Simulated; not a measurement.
# Phonons of CaTl (Pm-3m) against volume, part 2 of 2

Aim: how the phonons of CaTl (Pm-3m) shift with volume, and the thermal expansion that follows.

DFT PBEsol, scalar-relativistic, plane waves, PAW; PAW set soft_1.

So far, highest frequency on the path or at a solved wavevector (cm⁻¹): step 2 (the dispersion) 178.

## Step 4: Phonons at the other volume, volume ratio 0.97

The phonons are repeated at this volume on the same k and q meshes.

Contents of input.yaml:

```yaml
crystal:
  lattice:
    - [3.7803360138, 0.0, 0.0]
    - [0.0, 3.7803360138, 0.0]
    - [0.0, 0.0, 3.7803360138]
  atoms:
    - { symbol: Ca, position: [0.0, 0.0, 0.0] }
    - { symbol: Tl, position: [0.5, 0.5, 0.5] }
kpoints:
  mp_grid: { grid: [12, 12, 12] }
hamiltonian:
  xc: pbesol
  pseudopotentials: { kind: paw, paw: { folder: soft_1 }, xc_functional: pbe }
scf:
  occupations: { method: methfessel_paxton, width: 0.2 }
output:
  eigenvalues: true
phonons:
  method: dfpt
  qmesh: [4, 4, 4]
  temperatures: { t_max: 1000, t_step: 50 }
  qpath:
    path:
      - [[0.0, 0.0, 0.0], [0.0, 0.5, 0.0], [0.5, 0.5, 0.0], [0.0, 0.0, 0.0], [0.5, 0.5, 0.5], [0.0, 0.5, 0.0]]
      - [[0.5, 0.5, 0.5], [0.5, 0.5, 0.0]]
    npoints: 10
```

Started as:

```
> dft run input.yaml --threads 4 --pin off --max-ram 10240MiB --backend cpu --events-out ev --progress --plain --runs-dir out
```

Numbers of over 12 decimals in the logs are rounded to 6 here.

The program printed:

```text
[...]
Crystal: 2 atoms, lattice volume = 54.025 Å³
Basis set: ecut = 420 eV, 1021 PW (Γ), exchange–correlation on 54×54×54 points (8 copies of the dense FFT grid, shifted against one another)
Bands: 16, of which v1, the nominal top of the filled ones, is band 12 counted from 1 (11 counted from 0)
Symmetry: 48 space group operations
k-points: 84 of 1728
[...]
SCF iter   1: F=—  HF=-13093.053038 eV  |F-HF|=—  |Δ(HF+E_count)|=         —  Δρ=4.20e-2  dr2=1.76e0  ethr=3.10e-3  ⟨swp⟩=6.4  Hψ=7560  notcnv=0
[...]
SCF iter  10: F=-13092.396255 eV  HF=-13092.396255 eV  |F-HF|=7.28e-12  |Δ(HF+E_count)|=  2.18e-11  S|Δr|=    0.00e0  Δρ=5.54e-8  dr2=1.61e-12  ethr=1.00e-12  ⟨swp⟩=5.8  Hψ=5896  notcnv=0
[...]
SCF 1 converged in 10 iterations: F = -13092.396255 eV  dr2 = 1.61e-12
[...]
NSCF: frozen V_eff on 84 k-points
[...]
SCF converged after 10 iterations
[...]
Free energy (F): -13092.396255 eV
[...]
Internal energy: -13092.394312 eV  (E = F + TS)
E sigma→0 (E₀):  -13092.395769 eV
Entropy (-TS):   -0.001943 eV (-0.971 meV/atom)
Fermi energy:    9.933191 eV
[...]
--- Band table (eV; the first three rows and the last of 84) ---
  k-point 0: bands = [... 8 lower, -1.4517, 1.2857, 11.2515, 11.2515, 13.1101, 13.1101, 13.1101, 14.1688]
  k-point 1: bands = [... 8 lower, -1.4507, 1.3628, 10.9474, 11.2644, 12.8734, 12.8850, 12.8850, 14.1643]
  k-point 2: bands = [... 8 lower, -1.4480, 1.5910, 10.0116, 11.3006, 12.5007, 12.5007, 12.8784, 14.1521]
  k-point 83: bands = [... 8 lower, -1.2612, 5.7379, 8.4259, 8.4259, 8.4259, 14.0089, 14.0089, 14.0089]
[...]
ASR residual: 4.548e-5 → 0.000e0 eV/Å²; symmetrization residual: 2.483e-6 eV/Å²
  ASR residual per site (eV/Å²): 4.55e-5 1.28e-5
  Γ frequencies (cm⁻¹): 0.00 0.00 0.00 142.74 142.74 142.74
--- Phonons (arbitrary-q DFPT): 10 irreducible q on the 4×4×4 mesh ---
[...]
interpolated dispersion: 62 rows × 6 modes
[...]
```

It took 4 min on 4 threads of Intel Xeon Platinum 8488C (Sapphire Rapids), shared host; peak memory 2.2 GiB; 15 min of CPU time.

This step gave:

```yaml
sum_rule_residual_before_enforcement: 4.55e-5 eV/Å²
highest_frequency_on_the_path_or_at_a_solved_wavevector: 187.5 cm⁻¹
mean_frequency: 103.6 cm⁻¹
debye_temperature_second_moment: 220 K
logarithmic_mean_frequency: 86.3 cm⁻¹
highest_optical_mode_at_the_zone_centre_no_lo_to_term: 142.7 cm⁻¹
lowest_optical_zone_centre_mode: 142.7 cm⁻¹
lowest_mode_on_the_q_mesh_acoustic_modes_at_gamma_apart: 27.88 cm⁻¹
zero_point_energy_per_atom: 19.27 meV
heat_capacity_at_300_k: 24.29 J/(mol atoms K)
vibrational_entropy_at_300_k: 47.29 J/(mol atoms K)
edges_of_the_widest_gap_between_branches_on_path_and_mesh: 66.1, 118.5 cm⁻¹
```

Frequencies (cm⁻¹) solved at each irreducible wavevector; negative means imaginary. Frequencies by wavevector, by row:

| q in reciprocal lattice units | star | mode 1 | mode 2 | mode 3 | mode 4 | mode 5 | mode 6 |
| --- | --- | --- | --- | --- | --- | --- | --- |
| 0 0 0 | 1 | 0 | 0 | 0 | 142.7 | 142.7 | 142.7 |
| 0 0 0.25 | 6 | 42.8 | 42.8 | 50.8 | 140.7 | 140.7 | 160.2 |
| 0 0 -0.5 | 3 | 57.9 | 58.9 | 58.9 | 138.2 | 138.2 | 185.2 |
| 0 0.25 0.25 | 12 | 30.2 | 51.7 | 62.8 | 134.8 | 157 | 165.4 |
| 0 0.25 -0.5 | 12 | 37.5 | 50.3 | 59.3 | 128 | 165.6 | 179.4 |
| 0 -0.5 -0.5 | 3 | 27.9 | 27.9 | 60 | 118.5 | 187.5 | 187.5 |
| 0.25 0.25 0.25 | 8 | 50.2 | 50.2 | 57.8 | 155.6 | 162 | 162 |
| 0.25 0.25 -0.5 | 12 | 32.1 | 53.1 | 63 | 157.5 | 158.6 | 178.6 |
| 0.25 -0.5 -0.5 | 6 | 41.6 | 41.6 | 65.8 | 151.7 | 179.1 | 179.1 |
| -0.5 -0.5 -0.5 | 1 | 50.7 | 50.7 | 50.7 | 170.7 | 170.7 | 170.7 |

The highest optical mode at the zone centre (no LO-TO term) is 142.7 cm⁻¹, +7.3 cm⁻¹ against the base run.

## Step 5: Relaxing at another volume, volume ratio 1.03

The volume is scaled by 1.03 and held; symmetry leaves nothing to relax, so this is a single point. The modes can then be followed against volume.

input.yaml, the sections that differ from step 4:

```yaml
crystal:
  lattice:
    - [3.8567270198, 0.0, 0.0]
    - [0.0, 3.8567270198, 0.0]
    - [0.0, 0.0, 3.8567270198]
  atoms:
    - { symbol: Ca, position: [0.0, 0.0, 0.0] }
    - { symbol: Tl, position: [0.5, 0.5, 0.5] }
output:
  forces: true
  stress: true
  eigenvalues: true
# kpoints, hamiltonian, scf: as in step 4
# phonons: removed
```

The program printed:

```text
[...]
Crystal: 2 atoms, lattice volume = 57.366 Å³
Basis set: ecut = 420 eV, 1141 PW (Γ), exchange–correlation on 54×54×54 points (8 copies of the dense FFT grid, shifted against one another)
Bands: 16, of which v1, the nominal top of the filled ones, is band 12 counted from 1 (11 counted from 0)
Symmetry: 48 space group operations
[...]
k-points: 84 of 1728
[...]
--- Band table (eV; the first three rows and the last of 84) ---
  k-point 0: bands = [... 8 lower, -2.1221, 0.8185, 10.5221, 10.5221, 12.2105, 12.2105, 12.2105, 13.2567]
  k-point 1: bands = [... 8 lower, -2.1213, 0.8901, 10.2046, 10.5364, 11.9580, 12.0139, 12.0139, 13.2536]
  k-point 2: bands = [... 8 lower, -2.1190, 1.1018, 9.2580, 10.5767, 11.6691, 11.6691, 11.9772, 13.2451]
  k-point 83: bands = [... 8 lower, -1.9566, 4.9018, 7.8397, 7.8397, 7.8397, 13.0152, 13.0152, 13.0152]
[key lines of the parts left out:]
SCF converged after 8 iterations
Free energy (F): -13092.396885 eV
Fermi energy:    9.200216 eV
P = ⅓ Tr σ = -1.0009 GPa (-10.009 kbar)
```

The job ended after 1.1 s (4 threads; peak memory 0.44 GiB; 3.6 s of CPU time).

Numbers from this step:

- pressure: -1.001 GPa
- volume per atom: 28.68 Å³

The run ends at a pressure of -1.00 GPa.

## Step 6: Phonons at the other volume, volume ratio 1.03

The phonons are repeated at this volume on the same k and q meshes.

Changes to input.yaml since step 5:

```diff
@@ -16,4 +16,11 @@
 output:
-  forces: true
-  stress: true
   eigenvalues: true
+phonons:
+  method: dfpt
+  qmesh: [4, 4, 4]
+  temperatures: { t_max: 1000, t_step: 50 }
+  qpath:
+    path:
+      - [[0.0, 0.0, 0.0], [0.0, 0.5, 0.0], [0.5, 0.5, 0.0], [0.0, 0.0, 0.0], [0.5, 0.5, 0.5], [0.0, 0.5, 0.0]]
+      - [[0.5, 0.5, 0.5], [0.5, 0.5, 0.0]]
+    npoints: 10
```

The program printed:

```text
[...]
Crystal: 2 atoms, lattice volume = 57.366 Å³
Basis set: ecut = 420 eV, 1141 PW (Γ), exchange–correlation on 54×54×54 points (8 copies of the dense FFT grid, shifted against one another)
Bands: 16, of which v1, the nominal top of the filled ones, is band 12 counted from 1 (11 counted from 0)
Symmetry: 48 space group operations
k-points: 84 of 1728
[...]
k-point 83: bands = [... 8 lower, -1.9566, 4.9018, 7.8397, 7.8397, 7.8397, 13.0152, 13.0152, 13.0152]
[...]
ASR residual: 5.682e-5 → 0.000e0 eV/Å²; symmetrization residual: 8.166e-6 eV/Å²
  ASR residual per site (eV/Å²): 5.68e-5 4.80e-6
  Γ frequencies (cm⁻¹): 0.00 0.00 0.00 128.67 128.67 128.67
--- Phonons (arbitrary-q DFPT): 10 irreducible q on the 4×4×4 mesh ---
[...]
interpolated dispersion: 62 rows × 6 modes
[...]
[key lines of the parts left out:]
SCF converged after 10 iterations
Free energy (F): -13092.396885 eV
Fermi energy:    9.200214 eV
```

Run time: 4.1 min. Hardware: 4 threads; peak memory 2.2 GiB; 15 min of CPU time.

Numbers from this step:

* sum-rule residual before enforcement: 5.68e-5 eV/Å²
* highest frequency on the path or at a solved wavevector: 169.3 cm⁻¹
* mean frequency: 93.4 cm⁻¹
* Debye temperature (second moment): 198 K
* logarithmic mean frequency: 78 cm⁻¹
* highest optical mode at the zone centre (no LO-TO term): 128.7 cm⁻¹
* lowest optical zone-centre mode: 128.7 cm⁻¹
* lowest mode on the q mesh (acoustic modes at Γ apart): 27.33 cm⁻¹
* zero-point energy per atom: 17.36 meV
* heat capacity at 300 K: 24.41 J/(mol atoms K)
* vibrational entropy at 300 K: 49.74 J/(mol atoms K)
* edges of the widest gap between branches, on path and mesh: 59.7, 106.5 cm⁻¹

Frequencies (cm⁻¹) solved at each irreducible wavevector; negative means imaginary. Frequencies by wavevector, by row:

| q in reciprocal lattice units | star | mode 1 | mode 2 | mode 3 | mode 4 | mode 5 | mode 6 |
| --- | --- | --- | --- | --- | --- | --- | --- |
| 0 0 0 | 1 | 0 | 0 | 0 | 128.7 | 128.7 | 128.7 |
| 0 0 0.25 | 6 | 38.6 | 38.6 | 45.8 | 125.7 | 125.7 | 143.6 |
| 0 0 -0.5 | 3 | 50.7 | 53.5 | 53.5 | 122.8 | 122.8 | 166.8 |
| 0 0.25 0.25 | 12 | 29.3 | 46.9 | 56.7 | 120 | 140.4 | 149.5 |
| 0 0.25 -0.5 | 12 | 34.2 | 46.2 | 54 | 114.1 | 148.7 | 162.5 |
| 0 -0.5 -0.5 | 3 | 27.3 | 27.3 | 54.8 | 106.5 | 169.2 | 169.2 |
| 0.25 0.25 0.25 | 8 | 45.8 | 45.8 | 52.4 | 140.4 | 145.7 | 145.7 |
| 0.25 0.25 -0.5 | 12 | 29.7 | 48.7 | 56.1 | 142 | 142 | 161.7 |
| 0.25 -0.5 -0.5 | 6 | 36.5 | 36.5 | 58.8 | 136.5 | 161.4 | 161.4 |
| -0.5 -0.5 -0.5 | 1 | 39.8 | 39.8 | 39.8 | 152.8 | 152.8 | 152.8 |

The highest optical mode at the zone centre (no LO-TO term) is 128.7 cm⁻¹, -6.8 cm⁻¹ against the base run.

## Step 7: Grüneisen parameters

The Grüneisen parameter of a mode is minus the logarithmic change of its frequency with volume, −d ln ω / d ln V; weighted by heat capacity it gives the expansion.

This step gave:

```
bulk modulus : 36.4 GPa
```

Phonon branches along the path, in cm⁻¹:

| point | branch 1 | branch 2 | branch 3 | branch 4 | branch 5 | branch 6 |
| --- | --- | --- | --- | --- | --- | --- |
| Γ | 0 | 0 | 0 | 136 | 136 | 136 |
| halfway | 41 | 41 | 48 | 133 | 133 | 152 |
| X | 54 | 56 | 56 | 130 | 130 | 176 |
| halfway | 36 | 48 | 56 | 121 | 157 | 171 |
| M | 28 | 28 | 57 | 112 | 178 | 178 |
| halfway | 30 | 49 | 60 | 127 | 148 | 157 |
| Γ | 0 | 0 | 0 | 136 | 136 | 136 |
| halfway | 48 | 48 | 55 | 148 | 154 | 154 |
| R | 45 | 45 | 45 | 162 | 162 | 162 |
| halfway | 31 | 51 | 60 | 150 | 150 | 170 |
| X | 54 | 56 | 56 | 130 | 130 | 176 |
| jump to R | 45 | 45 | 45 | 162 | 162 | 162 |
| halfway | 39 | 39 | 62 | 144 | 170 | 170 |
| M | 28 | 28 | 57 | 112 | 178 | 178 |

The same for volume x 0.97:

| point | branch 1 | branch 2 | branch 3 | branch 4 | branch 5 | branch 6 |
| --- | --- | --- | --- | --- | --- | --- |
| Γ | 0 | 0 | 0 | 143 | 143 | 143 |
| X | 58 | 59 | 59 | 138 | 138 | 185 |
| M | 28 | 28 | 60 | 118 | 188 | 188 |
| Γ | 0 | 0 | 0 | 143 | 143 | 143 |
| R | 51 | 51 | 51 | 171 | 171 | 171 |
| X | 58 | 59 | 59 | 138 | 138 | 185 |
| R | 51 | 51 | 51 | 171 | 171 | 171 |
| M | 28 | 28 | 60 | 118 | 188 | 188 |

The same for volume x 1.03:

| point | branch 1 | branch 2 | branch 3 | branch 4 | branch 5 | branch 6 |
| --- | --- | --- | --- | --- | --- | --- |
| Γ | 0 | 0 | 0 | 129 | 129 | 129 |
| X | 51 | 54 | 54 | 123 | 123 | 167 |
| M | 27 | 27 | 55 | 106 | 169 | 169 |
| Γ | 0 | 0 | 0 | 129 | 129 | 129 |
| R | 40 | 40 | 40 | 153 | 153 | 153 |
| X | 51 | 54 | 54 | 123 | 123 | 167 |
| R | 40 | 40 | 40 | 153 | 153 | 153 |
| M | 27 | 27 | 55 | 106 | 169 | 169 |

The first set of phonon branches as a text plot (rows in cm⁻¹):

```
    184 |
    176 |      ****  *****                             ***    ***
    168 |     *    ***   **                      ******    ***
    160 |    *      *      ***           **********       *
    152 |   *      *         **        ****        **      **
    145 |  *      *           **     ** *            *       *
    137 |****                  *********              **
    129 |    ******          **                         **    *
    121 |          **     ***                                  *
    113 |            *****                                      *
    105 |
     98 |
     90 |
     82 |
     74 |
     66 |
     59 |      ****************      ****         ******** ******
     51 |   ********      **** *        *****   **********
     43 |   **    ***         *     *  *   ********    *  ***
     35 |  *        ***  *     **    **            * **      **
     27 |  *         ********** *  *                *          **
     20 | *                    * *  *
     12 |*                      ** *
      4 |                        **
         Γ      X      M          Γ            R        X|R     M
```

Mode Grueneisen parameter -dln(w)/dln(V), modes matched by rank; at Γ the acoustic branches take the value of a neighbouring point of the path. Mode grüneisen parameters along the path, in :

| point | branch 1 | branch 2 | branch 3 | branch 4 | branch 5 | branch 6 |
| --- | --- | --- | --- | --- | --- | --- |
| Γ | 1.81 | 1.81 | 1.67 | 1.72 | 1.72 | 1.72 |
| halfway | 1.72 | 1.72 | 1.73 | 1.88 | 1.88 | 1.81 |
| X | 2.21 | 1.60 | 1.60 | 1.98 | 1.98 | 1.74 |
| halfway | 1.53 | 1.42 | 1.56 | 1.92 | 1.79 | 1.65 |
| M | 0.36 | 0.36 | 1.51 | 1.78 | 1.70 | 1.70 |
| halfway | 0.50 | 1.62 | 1.70 | 1.94 | 1.86 | 1.69 |
| Γ | 0.48 | 1.81 | 1.83 | 1.72 | 1.72 | 1.72 |
| halfway | 1.53 | 1.53 | 1.67 | 1.71 | 1.78 | 1.78 |
| R | 4.03 | 4.03 | 4.03 | 1.85 | 1.85 | 1.85 |
| halfway | 1.35 | 1.44 | 1.93 | 1.73 | 1.84 | 1.66 |
| X | 2.21 | 1.60 | 1.60 | 1.98 | 1.98 | 1.74 |
| jump to R | 4.03 | 4.03 | 4.03 | 1.85 | 1.85 | 1.85 |
| halfway | 2.18 | 2.18 | 1.87 | 1.76 | 1.73 | 1.73 |
| M | 0.36 | 0.36 | 1.51 | 1.78 | 1.70 | 1.70 |

The mode Grüneisen parameters as a text plot (rows in , shown from 0.4 to 4.0 only):

```
   3.95 |                                     **          *
   3.80 |                                       *         *
   3.65 |                                       *
   3.49 |                                    *
   3.34 |                                        *
   3.19 |                                                  *
   3.04 |                                        *
   2.88 |                                        *
   2.73 |                                   *     *         *
   2.58 |                                   *              *
   2.42 |                                         *
   2.27 |       **                                       *
   2.12 |      *                           *      **    *   **
   1.97 |    *******      ******     **            ** ****
   1.81 |******** ************ ************************  ********
   1.66 |* *********************  * ********      ********   ****
   1.51 | *       ***********      *    *           * **       **
   1.35 |                           ****            **
   1.20 |           *    *                                    *
   1.05 |            *
   0.90 |
   0.74 |            ** *                                      *
   0.59 |             *       ***
   0.44 |              *   ***   **                             *
         Γ      X      M          Γ            R        X|R     M
```

(dS/dlnV)/C_V. Thermodynamic Grueneisen parameter against temperature:

| temperature (K) | thermodynamic Grueneisen parameter |
| --- | --- |
| 50 | 1.61 |
| 100 | 1.66 |
| 150 | 1.67 |
| 200 | 1.67 |
| 250 | 1.68 |
| 300 | 1.68 |
| 350 | 1.68 |
| 400 | 1.68 |
| 450 | 1.68 |
| 500 | 1.68 |
| 550 | 1.68 |
| 600 | 1.68 |
| 650 | 1.68 |
| 700 | 1.68 |
| 750 | 1.68 |
| 800 | 1.68 |
| 850 | 1.68 |
| 900 | 1.68 |
| 950 | 1.68 |
| 1000 | 1.68 |

Gamma C_V/(B V) at the static volume. Table of volume expansion by temperature:

| temperature (K) | volume expansion (1e-6/K) |
| --- | --- |
| 50 | 37.0 |
| 100 | 55.9 |
| 150 | 62.3 |
| 200 | 64.9 |
| 250 | 66.2 |
| 300 | 66.9 |
| 350 | 67.3 |
| 400 | 67.6 |
| 450 | 67.8 |
| 500 | 68.0 |
| 550 | 68.0 |
| 600 | 68.2 |
| 650 | 68.2 |
| 700 | 68.2 |
| 750 | 68.3 |
| 800 | 68.3 |
| 850 | 68.4 |
| 900 | 68.4 |
| 950 | 68.4 |
| 1000 | 68.4 |

## Step 8: Outcome

```yaml
bulk_modulus: 36.4 GPa
thermodynamic_grueneisen_parameter_at_300_k: 1.676
volume_expansion_at_300_k_estimated: 66.87 × 10⁻⁶ K⁻¹
```

What this shows: By this estimate the volume grows by 66.9 × 10⁻⁶ per kelvin at 300 K. The highest optical mode at Γ goes from 143 to 129 cm⁻¹ as the cell grows, a Grüneisen parameter of 1.73. Mode parameters on the path run from 0.23 to 4.0, with a median of 1.8. Branches are matched by rank, so values near crossings are rough. The expansion is the Grüneisen estimate at the static volume, with the static bulk modulus. With no gap, or one that is small against the smearing, the frequencies hang on the k mesh and the smearing, most of all near Kohn anomalies. The phonon runs are without spin polarisation, although the cell has an odd electron count. Spin-orbit coupling is left out, which can matter for the heavy elements here. The PAW files were made for PBE and serve the other functionals too.

[Logs are printed without paths, hosts, clocks, repeated set-up lines and the standing remarks that a program may print on its own settings, such as how far it seeks lower states.]

[Hosts, paths, dates, database ids (printed as entryN), source tags and the programs' standing remarks are cut or masked in the printed files.]
